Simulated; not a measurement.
# Where Na_i (void) puts its levels in the gap of In2O3 (R-3c)

Wanted: the transition levels of a interstitial in In2O3 (R-3c), from a cell of 80 host atoms with 1 Na put in.

Program: an electronic-structure code. Level of theory: place-levels on r2SCAN runs: charge-transition levels and formation energies with image-charge correction and potential alignment at the atomic sites; PAW set soft_1. Results are calculated unless marked as measured.

Experimental background.

“Fabrication and performance enhancement of an In2O3/BiVO4 heterojunction for N-butanol gas sensing applications” (2024, pmc:11650617) reports for In2O3, rhombohedral (corundum-type), from the matched diffraction card and hexagonal indexing, by UV-visible absorption, Tauc-type extrapolation (hydrothermally grown microspheres, annealed at 400 C): band gap (optical gap from linear extrapolation of the absorption edge) 3.08 eV [Tauc-type extrapolation of powder absorption edge; transition type (direct or indirect) …].

Most raw output is cut from this account.

## 1. The starting structure

The cell holds 81 atoms: 32 In, 48 O and 1 Na. Its edges and angles: a = 11.607 Å, b = 11.607 Å, c = 11.607 Å, α = 56.7°, β = 56.7°, γ = 56.7°. It derives from In2O3 (space group R-3c). Nearest the centre at fractional (0.267, 0.221, 0.262): Na81 at 0.00 Å, O8 at 2.10 Å, O7 at 2.10 Å, In1 at 2.10 Å, In3 at 2.10 Å, O6 at 2.31 Å, O10 at 2.31 Å, O9 at 2.50 Å.

Structure file:

Known beforehand: the electronic dielectric constant, (5.22, 5.22, 4.98), and the static one, (12.14, 12.14, 15.15), computed on the host (DFPT, PBEsol, on the r2SCAN cell), and a cell off the functional's own equilibrium shifts the ionic part.

The cell's shortest repeat is 11.0 Å.

## 2. Charge states

A transition level is the Fermi level at which two charge states cost the same, so each charge needs its own total energy, at its own relaxed structure.

Each atom starts 0.05 Å or so off its site in a random direction. Forces are taken at one point at (¼, ¼, ¼). The cell holds 1 electron fewer than the neutral one, with a uniform background that keeps it neutral on the whole.

The sampling was tested on the host first: at the k-points planned (1x1x1 shifted 0.25 0.25 0.25) its energy lies 0.006 eV an atom from the dense-mesh value, under the bound of 0.02 eV set for this test; that bounds the host's error, not the defect's.

One state's input; the others differ in charge, spin, start and seed, and in occupations where the table says so.

Contents of qp1.relax/input.yaml:

```yaml
crystal:
  lattice:
    - [2.75434774, 1.59022343, 4.85449674]
    - [-2.75434774, 1.59022343, 4.85449674]
    - [0.0, -3.1804468, 4.85449676]
  atoms:
    - { symbol: In, position: [0.64293421, 0.64293421, 0.64293421] }
    - { symbol: In, position: [0.85706579, 0.85706579, 0.85706579] }
    - { symbol: In, position: [0.35706579, 0.35706579, 0.35706579] }
    - { symbol: In, position: [0.14293421, 0.14293421, 0.14293421] }
    - { symbol: O, position: [0.04658888, 0.75, 0.45341112] }
    - { symbol: O, position: [0.75, 0.45341112, 0.04658888] }
    - { symbol: O, position: [0.45341112, 0.04658888, 0.75] }
    - { symbol: O, position: [0.95341112, 0.25, 0.54658888] }
    - { symbol: O, position: [0.54658888, 0.95341112, 0.25] }
    - { symbol: O, position: [0.25, 0.54658888, 0.95341112] }
  supercell: [2, 2, 2]
  defects:
    - { interstitial: { symbol: Na, position: [0.266581, 0.22134, 0.262079] } }
total_charge: 1
basis:
  ecutwfc: 500
  xc_grid: 2
hamiltonian:
  xc: r2scan
  pseudopotentials: { kind: paw, paw: { folder: soft_1 } }
kpoints:
  mp_grid: { grid: [1, 1, 1], shift: [0.25, 0.25, 0.25] }
scf:
  occupations: { method: fixed }
  max_iter: 80
output:
  forces: true
  charged_corrections:
    epsilon: [5.22, 5.22, 4.98]
    static_epsilon: [12.14, 12.14, 15.15]
relax:
  f_tol: 0.02
  max_steps: 80
  random_displacement: { amplitude: 0.05, seed: 6514 }
checkpoint:
  write: "../qp1.relax.run"
  compress: false
  write_wavefunctions: true
  write_every: 100000
```

Command:

```console
$ dft run input.yaml --threads 4 --pin off --max-ram 15073MiB --backend cpu --events-out ev --progress --plain --runs-dir out
```

The relaxed structure is kept and the sampling changed to a 2×2×2 shifted mesh.

The run of this state that the levels use, under r2SCAN:

Contents of qp1.point/input.yaml:

```yaml
crystal:
  checkpoint: "../qp1.relax.run"
  host: checkpoint
total_charge: 1
basis:
  ecutwfc: 500
  xc_grid: 2
hamiltonian:
  xc: r2scan
  pseudopotentials: { kind: paw, paw: { folder: soft_1 } }
kpoints:
  mp_grid: { grid: [2, 2, 2], shift: [0.5, 0.5, 0.5] }
scf:
  occupations: { method: fermi_dirac, width: 0.01 }
  max_iter: 80
output:
  forces: true
  eigenvalues: true
  charged_corrections:
    epsilon: [5.22, 5.22, 4.98]
    static_epsilon: [12.14, 12.14, 15.15]
    defect_position: [0.266581, 0.22134, 0.262079]
  eigenstates: { localisation: true }
  populations: true
  band_densities: [{ bands: [v1, v1] }, { bands: [c1, c1] }]
  write_density: true
  write_potential: true
  volumetric_format: npy
checkpoint:
  read: "../qp1.relax.run"
  write: "../qp1.point.run"
  compress: false
  write_wavefunctions: false
  write_every: 100000
```

Relaxations under r2SCAN at one point at (¼, ¼, ¼); times on 4 threads of Arm Neoverse V1, shared host:

```csv
charge,moment (μB),occupations,outcome,steps,largest displacement against the far atoms (Å),time
0,1,fixed,converged,5,0.38,9.7 min
+1,0,fixed,converged,6,0.37,4.6 min
```

Single points under r2SCAN at a 2×2×2 shifted mesh; times on 4 threads of Arm Neoverse V1, shared host:

```csv
charge,moment (μB),occupations,outcome,time
0,1,fermi-dirac,converged,9.1 min
+1,0,fermi-dirac,converged,4.1 min
```

Distances (Å) from Na81 to the nearest atoms after relaxation with r2SCAN:

```csv
charge,moment (μB),1.,2.,3.,4.,5.,6.
0,1,O 2.25,O 2.25,O 2.25,O 2.25,O 2.25,O 2.25
+1,0,O 2.25,O 2.25,O 2.25,O 2.25,O 2.25,O 2.25
```

## 3. place-levels, r2SCAN

A charged cell interacts with its images and the background, and its potential has another zero than the host's. place-levels removes the first by a point-charge model, screened by the static dielectric constant since the ions have relaxed around the charge, and the second by comparing potentials at atoms far from the defect.

The host is a run of the defect-free crystal in the same cutoffs, grids and k-points, so that basis and sampling errors cancel in part in the differences. The host is run in a cell of 10 atoms on a matching mesh. Its band edges are searched through the zone by a band path, so the gap is smaller than, or equal to, that on the mesh. Chemical potentials are energies per atom of Na (bcc), run with the same functional and cutoff.

Contents of levels.point.yaml:

```yaml
host:
  run: host.point.run
states: [q0_M1.point.run, qp1.point.run]
geometry_from:
  q0_M1.point.run: q0_M1.relax.run
  qp1.point.run: qp1.relax.run
  host.point.run: host.relax.run
chemical_potentials:
  Na:
    energy: -1488.616329
    dataset: <sha256 of the dataset>
epsilon: [5.22, 5.22, 4.98]
static_epsilon: [12.14, 12.14, 15.15]
vertical:
  - { from: qp1.point.run, to: qp1.point_neutral.run }
```

Command:

```console
$ dft place-levels levels.point.yaml -- --threads 4 --pin off --max-ram 15073MiB
```

Wall time 0.21 s (4 threads of Arm Neoverse V1, shared host).

Levels between the charges placed, in eV above the valence top:

```csv
,gap (eV),(+1/0)
r2SCAN,1.80,1.82
```

Corrections by state:

```csv
charge,moment (μB),image terms and alignment (eV),band filling (eV),ε used,"over the lowest of its charge, as the program ranks them, band filling apart (eV)"
+1,0.0,0.270,-,"principal values (12.14, 12.14, 15.15)",0.000
0,1.0,0.000,-1.025,-,0.000
```

The charged structures listed were also run neutral, and place-levels reads from each pair, by the potential or the spins, how wide the charge is by which they differ; that can be the carrier of either run.

```csv
charge,rms radius (Å),spread where it is widest against the cell (Å),wide from (Å),reading
+1,7.6,4.38,1.57,wide
```

The neutral runs of these pairs need not share the spin of the lowest neutral state, and very wide values only mean spread over the cell.

From the program's caveats on the states, each cut to its opening words:

- charge +1: it parts from the run at its places by a charge that spreads by about 4.4 Å along one vector (1.6 Å or more is wide), by its potential at epsilon [5.22, 5.22, [...]
- charge +1: its displacements don't fall off away from the defect: farther atoms stand 0.039 Å off the host's places
- charge 0 (1 μB): a band-filling correction moves a carrier to the host's band edge, which changes its energy by -1.025 eV
- charge 0 (1 μB): its displacements don't fall off away from the defect: farther atoms stand 0.04 Å off the host's places
- charge 0 (1 μB): its moments are held at its close (magnetization.spin_locking), by a field of 0.488 eV a Bohr magneton, and its energy and levels are of the state that this [...]
- charge 0 (1 μB): flagged: stability check not made

The host's formation energy from the elements is -1.822 eV per atom; it sets how far the chemical potentials can move.

Formation energies (eV), In-rich (Δμ(In) = 0.00 eV, Δμ(O) = -3.04 eV, Δμ(Na) = 0.00 eV):

```csv
charge,Fermi level at the valence top,at the conduction bottom
+1,-2.03,-0.22
0,-0.21,-0.21
```

Formation energies (eV), O-rich (Δμ(O) = 0.00 eV, Δμ(In) = -4.56 eV, Δμ(Na) = 0.00 eV):

```csv
charge,Fermi level at the valence top,at the conduction bottom
+1,-2.03,-0.22
0,-0.21,-0.21
```

## 4. Effect of the sampling

The relaxations' own energies give the levels at their sampling, for comparison.

Contents of levels.relax_mesh.yaml:

```yaml
host:
  run: host.relax.run
states: [q0_M1.relax.run, qp1.relax.run]
chemical_potentials:
  Na:
    energy: -1488.616329
    dataset: <sha256 of the dataset>
```

Command:

```console
$ dft place-levels levels.relax_mesh.yaml -- --threads 4 --pin off --max-ram 15073MiB
```

Wall time 0.08 s (4 threads).

Levels between neighbouring charges, in eV above the valence top:

```csv
,gap (eV),(+1/0)
"one point at (¼, ¼, ¼)",1.80,1.81
a 2×2×2 shifted mesh,1.80,1.82
```

Going from one point at (¼, ¼, ¼) to a 2×2×2 shifted mesh moves formation energies against the elements by up to 0.00 eV; band-filling terms, which differ between samplings, are in these energies.

## 5. What came out

```
gap of the host                                                          : 1.80 eV (r2SCAN)
level (plus 1/0)                                                         : 1.82 eV above the valence top, past the conduction bottom (2.84 eV above the valence top without the band-filling term)
lowest of the charges placed, just above the valence top (0.02 eV)       : +1
lowest of the charges placed, just below the conduction bottom (0.02 eV) : +1
lowest formation energy at mid-gap of the charges run, In-rich           : -1.13 eV
lowest formation energy at mid-gap of the charges run, O-rich            : -1.13 eV
```

In words: Of the charges placed (0 and +1), +1 is the lowest from 0.02 eV above the valence top to 0.02 eV below the conduction bottom, a gap of 1.80 eV. Charges above +1 and below 0 were not placed, so these runs say nothing of levels that involve them. States placed: +1 at 0 μB; 0 at 1 μB. Other spin states or structures, where not listed, weren't placed. The program finds carriers beyond a band edge of the host and adds a band-filling term at charge 0 (-1.02 eV); steps to such a charge show no bound level, and a defect level inside a band would be read the same way. Na is taken at its element; compounds, which aren't counted here, bound the chemical potentials and would shift these formation energies. The lowest formation energy (In-rich and O-rich) is negative across the gap, so the defect would form by itself: these chemical potentials lie beyond what competing compounds allow, or the host is unstable against it. Going from one point at (¼, ¼, ¼) to a 2×2×2 shifted mesh moves formation energies against the elements by up to 0.00 eV; band-filling terms, which differ between samplings, are in these energies. Limits: r2SCAN makes the gap too small and tends to spread out bound carriers; where a gas molecule sets a chemical potential or the host's formation energy, its binding is uncorrected; spin–orbit coupling, which can matter with heavy atoms, is left out.

Comparison with the measured values:

| quantity | measured | r2SCAN |
| --- | --- | --- |
| band gap (least gap of the host; the measured gap is an optical one, which needn't be the least gap) (eV) | 3.08 | 1.80 (-1.28 eV) |

Measured values from pmc:11650617 (2024).

How well it matches: The band gap is off by -1.28 eV. Local and semilocal functionals usually give gaps below the measured ones. An optical gap can lie under the band gap by the exciton's binding. Spin-orbit coupling, left out here, can change the gap with such heavy elements. Zero-point and thermal motion shift the measured gap.

[Logs are printed without paths, hosts, clocks, repeated set-up lines and the standing remarks that a program may print on its own settings, such as how far it seeks lower states.]

[Hosts, paths, dates, database ids (printed as entryN), source tags and the programs' standing remarks are cut or masked in the printed files.]

[Where a table of states has a column of steps, it counts the stored structures, which are thinned; the runs took as many ionic steps or more.]

[A defect's name tells the site on which it was built; relaxed atoms can leave that site.]

[For some hosts the program warned that the k-mesh of the response run may be too coarse for force constants and the static dielectric constant; such warnings are not shown here.]
